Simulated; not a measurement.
# V_F-H in LiF (Fm-3m), charge 0

Wanted: the geometry of V_F-H at charge 0 in LiF (Fm-3m), and the states that it brings. We take a cell of 54 host atoms with 1 F taken out and 1 H put in.

Program: an electronic-structure code. Level of theory: plane-wave PAW DFT, PBEsol; relaxation and single points of a defect supercell. Results are calculated unless marked as measured.

## (1) The starting structure

The cell holds 54 atoms: 27 Li, 26 F and 1 H. Its edges and angles: a = 8.499 Å, b = 8.499 Å, c = 8.499 Å, α = 60.0°, β = 60.0°, γ = 60.0°. It derives from LiF (space group Fm-3m). Nearest the centre at fractional (0.500, 0.500, 0.500): H54 at 0.34 Å, Li28 at 2.00 Å, Li34 at 2.00 Å, Li32 at 2.00 Å, Li44 at 2.00 Å, Li46 at 2.00 Å, Li50 at 2.00 Å, F12 at 2.83 Å.

Screening for the image-charge correction: ε∞ = 2.09, ε0 = 9.46, from a response run on this crystal (DFPT, PBEsol) at that run's own cell.

The cell's shortest repeat is 8.5 Å.

## (2) Relaxation, PBEsol

Random displacements of about 0.05 Å break the site symmetry at the start, so that the relaxation can reach a distorted minimum if there is one. Forces are taken at one point at (¼, ¼, ¼).

Contents of q0.relax/input.yaml:

```yaml
crystal:
  lattice:
    - [0.0, 6.00988155, 6.00988155]
    - [6.00988155, 0.0, 6.00988155]
    - [6.00988155, 6.00988155, 0.0]
  atoms:
    - { symbol: Li, position: [0.0, 0.0, 0.0] }
    - { symbol: F, position: [0.16666667, 0.16666667, 0.16666667] }
    - { symbol: Li, position: [0.0, 0.0, 0.33333333] }
    - { symbol: F, position: [0.16666667, 0.16666667, 0.5] }
    - { symbol: Li, position: [0.0, 0.0, 0.66666667] }
    - { symbol: F, position: [0.16666667, 0.16666667, 0.83333333] }
    - { symbol: Li, position: [0.0, 0.33333333, 0.0] }
    - { symbol: F, position: [0.16666667, 0.5, 0.16666667] }
    - { symbol: Li, position: [0.0, 0.33333333, 0.33333333] }
    - { symbol: F, position: [0.16666667, 0.5, 0.5] }
    - { symbol: Li, position: [0.0, 0.33333333, 0.66666667] }
    - { symbol: F, position: [0.16666667, 0.5, 0.83333333] }
    - { symbol: Li, position: [0.0, 0.66666667, 0.0] }
    - { symbol: F, position: [0.16666667, 0.83333333, 0.16666667] }
    - { symbol: Li, position: [0.0, 0.66666667, 0.33333333] }
    - { symbol: F, position: [0.16666667, 0.83333333, 0.5] }
    - { symbol: Li, position: [0.0, 0.66666667, 0.66666667] }
    - { symbol: F, position: [0.16666667, 0.83333333, 0.83333333] }
    - { symbol: Li, position: [0.33333333, 0.0, 0.0] }
    - { symbol: F, position: [0.5, 0.16666667, 0.16666667] }
    - { symbol: Li, position: [0.33333333, 0.0, 0.33333333] }
    - { symbol: F, position: [0.5, 0.16666667, 0.5] }
    - { symbol: Li, position: [0.33333333, 0.0, 0.66666667] }
    - { symbol: F, position: [0.5, 0.16666667, 0.83333333] }
    - { symbol: Li, position: [0.33333333, 0.33333333, 0.0] }
    - { symbol: F, position: [0.5, 0.5, 0.16666667] }
    - { symbol: Li, position: [0.33333333, 0.33333333, 0.33333333] }
    - { symbol: Li, position: [0.33333333, 0.33333333, 0.66666667] }
    - { symbol: F, position: [0.5, 0.5, 0.83333333] }
    - { symbol: Li, position: [0.33333333, 0.66666667, 0.0] }
    - { symbol: F, position: [0.5, 0.83333333, 0.16666667] }
    - { symbol: Li, position: [0.33333333, 0.66666667, 0.33333333] }
    - { symbol: F, position: [0.5, 0.83333333, 0.5] }
    - { symbol: Li, position: [0.33333333, 0.66666667, 0.66666667] }
    - { symbol: F, position: [0.5, 0.83333333, 0.83333333] }
    - { symbol: Li, position: [0.66666667, 0.0, 0.0] }
    - { symbol: F, position: [0.83333333, 0.16666667, 0.16666667] }
    - { symbol: Li, position: [0.66666667, 0.0, 0.33333333] }
    - { symbol: F, position: [0.83333333, 0.16666667, 0.5] }
    - { symbol: Li, position: [0.66666667, 0.0, 0.66666667] }
    - { symbol: F, position: [0.83333333, 0.16666667, 0.83333333] }
    - { symbol: Li, position: [0.66666667, 0.33333333, 0.0] }
    - { symbol: F, position: [0.83333333, 0.5, 0.16666667] }
    - { symbol: Li, position: [0.66666667, 0.33333333, 0.33333333] }
    - { symbol: F, position: [0.83333333, 0.5, 0.5] }
    - { symbol: Li, position: [0.66666667, 0.33333333, 0.66666667] }
    - { symbol: F, position: [0.83333333, 0.5, 0.83333333] }
    - { symbol: Li, position: [0.66666667, 0.66666667, 0.0] }
    - { symbol: F, position: [0.83333333, 0.83333333, 0.16666667] }
    - { symbol: Li, position: [0.66666667, 0.66666667, 0.33333333] }
    - { symbol: F, position: [0.83333333, 0.83333333, 0.5] }
    - { symbol: Li, position: [0.66666667, 0.66666667, 0.66666667] }
    - { symbol: F, position: [0.83333333, 0.83333333, 0.83333333] }
    - { symbol: H, position: [0.527894, 0.472106, 0.527894] }
  host:
    repeats: [3, 3, 3]
    atoms:
      - { symbol: Li, position: [0.0, 0.0, 0.0] }
      - { symbol: F, position: [0.5, 0.5, 0.5] }
basis:
  ecutwfc: 420
  xc_grid: 2
hamiltonian:
  xc: pbesol
  pseudopotentials: { kind: paw, paw: { folder: soft_1 }, xc_functional: pbe }
kpoints:
  mp_grid: { grid: [1, 1, 1], shift: [0.25, 0.25, 0.25] }
scf:
  occupations: { method: fixed }
  max_iter: 100
output:
  forces: true
  charged_corrections:
    epsilon: 2.09
    static_epsilon: 9.46
    defect_position: [0.5, 0.5, 0.5]
relax:
  f_tol: 0.02
  max_steps: 80
  random_displacement: { amplitude: 0.05, seed: 2555 }
checkpoint:
  write: "../q0.relax.run"
  compress: false
  write_wavefunctions: true
  write_every: 100000
```

Command:

```bash
> dft run input.yaml --threads 4 --pin off --max-ram 7536MiB --backend cpu --events-out ev --progress --plain --runs-dir out
```

Numbers of over 12 decimals in the logs are rounded to 6 here.

The log of the run:

```text
[... repeated set-up lines and file paths are left out, and long positions are rounded to six places ...]
Engine: dft, aarch64-unknown-linux-gnu
Pseudopotentials: kind: paw
Pseudopotential: Li, paw, valence charge 3, recommended cutoff 420 eV (normal), soft_1/Li.paw
Pseudopotential: F, paw, valence charge 7, recommended cutoff 420 eV (normal), soft_1/F.paw
Pseudopotential: H, paw, valence charge 1, recommended cutoff 420 eV (normal), soft_1/H.paw
Functional definition: PBEsol
  exchange = pbesol_x
  correlation = pbesol_c
Crystal: 54 atoms, lattice volume = 434.138 Å³
Basis set: ecut = 420 eV, 8441 PW (Γ), exchange–correlation on 120×120×120 points (8 copies of the dense FFT grid, shifted against one another)
Bands: 186, of which v1, the nominal top of the filled ones, is band 132 counted from 1 (131 counted from 0)
Symmetry: 1 space group operations
k-points: 1
Non-local potential: Li, projectors of the file, l = 0: 3, l = 1: 2, l = 2: 1
Non-local potential: F, projectors of the file, l = 0: 2, l = 1: 2, l = 2: 1
Non-local potential: H, projectors of the file, l = 0: 2, l = 1: 1
PAW form: soft (Blöchl's): semilocal exchange-correlation on the pseudo side does not see the compensation charge
PAW frozen core: F, regenerated for the run's functional, and the local potential with it (the file was generated under x = pbe(κ = 0.804, μ = 0.219515), c = pbe(β = 0.066725))
PAW one-centre angular grid: Li, 110 points (default); XC on 64 Gauss nodes
PAW one-centre angular grid: F, 110 points (default); XC on 64 Gauss nodes
PAW one-centre angular grid: H, 110 points (default); XC on 64 Gauss nodes
Initial density: superposition of atomic densities (chi_scale 0.1, normalization cell, long waves kept (reshape's long-wave potential 0.37 eV rms))
Initial wavefunctions: pseudopotential atomic-orbital guess
Functional: x = pbesol(κ = 0.804, μ = 0.123457), c = pbesol(β = 0.046)
SCF iter   1: F=—  HF=-26389.057184 eV  |F-HF|=—  |Δ(HF+E_count)|=         —  Δρ=6.91e-2  dr2=1.45e1  ethr=3.10e-3  ⟨swp⟩=4.0  Hψ=615  notcnv=0  defer=50
preconditioner: auto → Resta (q_TF=auto, 2.511 Å⁻¹)  ε∞=2.8  [insulator: Δε(μ)=7.421 eV  Ē_g=19.326 eV  n_scr=112 (ndim 8)  ℏωp=25.8 eV  f_vac=0.000  ε∞_Penn≈2.8]
SCF iter   2: F=—  HF=-26388.804181 eV  |F-HF|=—  |Δ(HF+E_count)|=   2.53e-1  Δρ=3.54e-2  dr2=3.63e0  ethr=3.10e-3  ⟨swp⟩=2.0  Hψ=249  notcnv=0  defer=50
SCF iter   3: F=—  HF=-26389.209987 eV  |F-HF|=—  |Δ(HF+E_count)|=   4.06e-1  Δρ=1.39e-2  dr2=6.21e-1  ethr=1.38e-3  ⟨swp⟩=3.0  Hψ=301  notcnv=0  defer=50
SCF iter   4: F=—  HF=-26389.176557 eV  |F-HF|=—  |Δ(HF+E_count)|=   3.34e-2  Δρ=2.68e-3  dr2=2.02e-2  ethr=2.35e-4  ⟨swp⟩=2.0  Hψ=241  notcnv=0  defer=52
SCF iter   5: F=—  HF=-26389.189492 eV  |F-HF|=—  |Δ(HF+E_count)|=   1.29e-2  Δρ=1.09e-3  dr2=2.90e-3  ethr=7.65e-6  ⟨swp⟩=2.0  Hψ=275  notcnv=0  defer=52
SCF iter   6: F=—  HF=-26389.189215 eV  |F-HF|=—  |Δ(HF+E_count)|=   2.78e-4  Δρ=2.49e-4  dr2=1.91e-4  ethr=1.10e-6  ⟨swp⟩=2.0  Hψ=243  notcnv=0  defer=52
SCF iter   7: F=—  HF=-26389.189251 eV  |F-HF|=—  |Δ(HF+E_count)|=   3.66e-5  Δρ=4.82e-5  dr2=1.12e-5  ethr=7.24e-8  ⟨swp⟩=2.0  Hψ=220  notcnv=0  defer=52
SCF iter   8: F=-26389.189256 eV  HF=-26389.189256 eV  |F-HF|=1.51e-7  |Δ(HF+E_count)|=   4.41e-6  Δρ=1.68e-5  dr2=1.06e-6  ethr=3.79e-9  ⟨swp⟩=3.0  Hψ=454  notcnv=0
SCF 1 converged in 8 iterations: F = -26389.189256 eV  dr2 = 1.06e-6
  greatest PAW one-centre occupation: 1.000 electrons in one spin orbital (limit 2), on the Li atom at site 45 (counted from 0), in its partial waves of l = 0
relax step   1: F+E_penalty+E_count = -26389.18925567 eV  Δ(F+E_penalty+E_count) = +0.000e0 eV  max|allowed force component| = 1.516e0 eV/Å  Δτ_max = 0.0000 Å  (8 SCF iters, dr2 threshold 1.00e-5 eV, accepted)
[... the SCF cycles and remarks between the steps are left out from here to the last step ...]
relax step   2: F+E_penalty+E_count = -26389.54318963 eV  Δ(F+E_penalty+E_count) = -3.539e-1 eV  max|allowed force component| = 6.075e-1 eV/Å  Δτ_max = 0.1949 Å  (5 SCF iters, dr2 threshold 1.00e-4 eV, accepted)
relax step   3: F+E_penalty+E_count = -26389.75359287 eV  Δ(F+E_penalty+E_count) = -2.104e-1 eV  max|allowed force component| = 1.554e-2 eV/Å  Δτ_max = 0.1687 Å  (5 SCF iters, dr2 threshold 2.31e-5 eV, accepted)
iter 1 solved again at ethr=4.13e-9 eV; its pass at ethr=3.10e-3 eV (dr2=1.09e-5 eV) is discarded
SCF iter   1: F=—  HF=-26389.754016 eV  |F-HF|=—  |Δ(HF+E_count)|=         —  Δρ=5.79e-5  dr2=1.09e-5  ethr=4.13e-9  ⟨swp⟩=1.0  Hψ=456  notcnv=0  defer=45
SCF iter   2: F=—  HF=-26389.753592 eV  |F-HF|=—  |Δ(HF+E_count)|=   4.24e-4  Δρ=3.10e-5  dr2=3.86e-6  ethr=4.13e-9  ⟨swp⟩=3.0  Hψ=309  notcnv=0  defer=45
SCF iter   3: F=—  HF=-26389.753595 eV  |F-HF|=—  |Δ(HF+E_count)|=   2.63e-6  Δρ=1.99e-5  dr2=1.07e-6  ethr=1.46e-9  ⟨swp⟩=2.0  Hψ=220  notcnv=0  defer=45
SCF iter   4: F=-26389.753595 eV  HF=-26389.753595 eV  |F-HF|=2.21e-9  |Δ(HF+E_count)|=   4.17e-8  Δρ=1.99e-6  dr2=8.29e-9  ethr=3.79e-11  ⟨swp⟩=2.0  Hψ=564  notcnv=0
SCF 4 converged in 4 iterations: F = -26389.753595 eV  dr2 = 8.29e-9
relax step   4: F+E_penalty+E_count = -26389.75359471 eV  Δ(F+E_penalty+E_count) = -1.832e-6 eV  max|allowed force component| = 1.595e-2 eV/Å  Δτ_max = 0.0000 Å  (4 SCF iters, accepted)
NSCF: frozen V_eff on 1 k-points
the band table was solved once a step of the walk had ended and its energy, with any forces and stress, was formed, with the checks that follow a solve (896 applications of the Hamiltonian). They found nothing against the state; [...]
SCF converged after 4 iterations
Free energy (F): -26389.753595 eV
Harris-Foulkes:  -26389.753595 eV  (|F-HF|=2.21e-9)
Internal energy: -26389.753595 eV  (E = F + TS)
E sigma→0 (E₀):  -26389.753595 eV
Fermi energy:    3.001694 eV
--- Per-component energies (eV) ---
  E_band       = -3136.798411
  E_kinetic    = 5637.984205
  E_local      = -17338.388475  (includes V_loc(G=0)·N_el)
  E_nonlocal   = 1753.177408
  E_hartree    = 6029.313117
  E_xc         = -2250.070427
  E_vxc        = -2906.963401  (∫ρ·V_xc dr)
  E_paw        = -5766.975446  (= ΣΔE_a)
  E_vpaw       = -2341.256148  (= ΣTr[D̂ρ^β])
  E_aug_tail   = 0.024954  (compensation charges beyond the density's cutoff)
  E_ewald      = -14455.922439
  E_core_change = 1.103509  (= ΣΔE_core)
  E_smearing   = -0.000000  (= −TS)
  E_closure    = 0.000000  (closes the sum)
  Σ components = -26389.753595   (vs F -26389.753595, Δ=0.00e0)
--- Forces (eV/Å), atoms counted from 1 ---
  atom   1  Li     0.00247448     0.00477620     0.00296620
  atom   2  F      0.00325867     0.00416762     0.00606036
  [... 7 atoms left out ...]
  atom  10  F     -0.00708195    -0.01076241    -0.00749099
  [... 13 atoms left out ...]
  atom  24  F     -0.00292473     0.00547404    -0.00192793
  [... 3 atoms left out ...]
  atom  28  Li     0.00192369    -0.00316291     0.00336237
  [... 2 atoms left out ...]
  atom  31  F     -0.00203745    -0.00636066     0.00830829
  atom  32  Li     0.00551192     0.00088026    -0.00462370
  [... 1 atom left out ...]
  atom  34  Li    -0.00021330     0.01441721     0.00611800
  [... 9 atoms left out ...]
  atom  44  Li     0.00375500    -0.00594565    -0.00669729
  [... 1 atom left out ...]
  atom  46  Li     0.00249473     0.00445782    -0.00257752
  [... 3 atoms left out ...]
  atom  50  Li     0.00685973    -0.00048520    -0.00511459
  [... 3 atoms left out ...]
  atom  54  H     -0.00051968    -0.00522228     0.00190172
  max |Σ_I F_I| component: 7.25e-5 eV/Å
--- Band table (eV) ---
  k-point 0: bands = ["-39.3280", "-39.2997", "-39.2886", "-39.2883", [... 178 left out ...] "18.2756", "18.2771", "18.6553", "19.0174"]
--- Relaxed structure (4 steps of the walk, 4 accepted, 0 SCFs on fresh bases) ---
  F+E_penalty+E_count = -26389.75359471 eV   max|allowed force component| = 1.595e-2 eV/Å
  atoms:
    - { symbol: Li, position: [0.000518, -0.000155, 0.000835] }
    - { symbol: F, position: [0.167266, 0.166313, 0.167574] }
    [... 7 atoms left out ...]
    - { symbol: F, position: [0.167445, 0.499816, 0.500959] }
    [... 13 atoms left out ...]
    - { symbol: F, position: [0.500647, 0.166405, 0.834455] }
    [... 3 atoms left out ...]
    - { symbol: Li, position: [0.333363, 0.332051, 0.668234] }
    [... 2 atoms left out ...]
    - { symbol: F, position: [0.500752, 0.833075, 0.167746] }
    - { symbol: Li, position: [0.333687, 0.666811, 0.333133] }
    [... 1 atom left out ...]
    - { symbol: Li, position: [0.332935, 0.667485, 0.668055] }
    [... 9 atoms left out ...]
    - { symbol: Li, position: [0.668498, 0.332218, 0.333285] }
    [... 1 atom left out ...]
    - { symbol: Li, position: [0.668059, 0.332900, 0.668113] }
    [... 3 atoms left out ...]
    - { symbol: Li, position: [0.668636, 0.667215, 0.333334] }
    [... 3 atoms left out ...]
    - { symbol: H, position: [0.500950, 0.499524, 0.501130] }
```

Wall time 12 s (4 threads of Arm Neoverse V2, shared host); peak memory 0.78 GiB.

Relaxation path:

| step | energy less that of the first step (eV) | largest force component (eV/Å) |
| --- | --- | --- |
| 1 | 0.0000 | 1.5161 |
| 2 | -0.3539 | 0.6075 |
| 3 | -0.5643 | 0.0155 |
| 4 | -0.5643 | 0.0159 |

The atoms that moved most (Å, from the sites as typed, ahead of the random displacement, the mean shift of all atoms taken out):

| atom | dx | dy | dz | length |
| --- | --- | --- | --- | --- |
| H54 | 0.000 | -0.326 | -0.001 | 0.326 |
| Li50 | -0.001 | 0.008 | 0.012 | 0.014 |
| Li46 | 0.002 | 0.014 | 0.002 | 0.014 |
| Li44 | -0.011 | 0.007 | 0.001 | 0.013 |
| Li28 | -0.003 | 0.006 | -0.011 | 0.013 |
| Li21 | -0.003 | 0.010 | -0.003 | 0.011 |
| Li34 | 0.009 | 0.002 | -0.001 | 0.009 |
| Li48 | 0.003 | 0.008 | -0.002 | 0.009 |

The largest force component ends at 0.0159 eV/Å, within the tolerance of 0.02 eV/Å. The energy fell by 0.56 eV, counted from the randomly displaced start.

Neighbours of the ideal centre at the end:

| atom | distance (Å) |
| --- | --- |
| H54 | 0.013 |
| Li32 | 2.002 |
| Li44 | 2.010 |
| Li28 | 2.011 |
| Li34 | 2.017 |
| Li50 | 2.018 |
| Li46 | 2.020 |
| F26 | 2.821 |
| F10 | 2.823 |
| F16 | 2.827 |
| F31 | 2.827 |
| F22 | 2.828 |
| F43 | 2.832 |
| F12 | 2.834 |
| F39 | 2.838 |
| F24 | 2.839 |

Neighbours of the added atoms: H54: Li46 2.01, Li34 2.01, Li28 2.01 Å.

(Part 1 of 2 ends here.)

[Logs are printed without paths, hosts, clocks, repeated set-up lines and the standing remarks that a program may print on its own settings, such as how far it seeks lower states.]

[Hosts, paths, dates, database ids (printed as entryN), source tags and the programs' standing remarks are cut or masked in the printed files.]

[A defect's name tells the site on which it was built; relaxed atoms can leave that site.]

[For some hosts the program warned that the k-mesh of the response run may be too coarse for force constants and the static dielectric constant; such warnings are not shown here.]
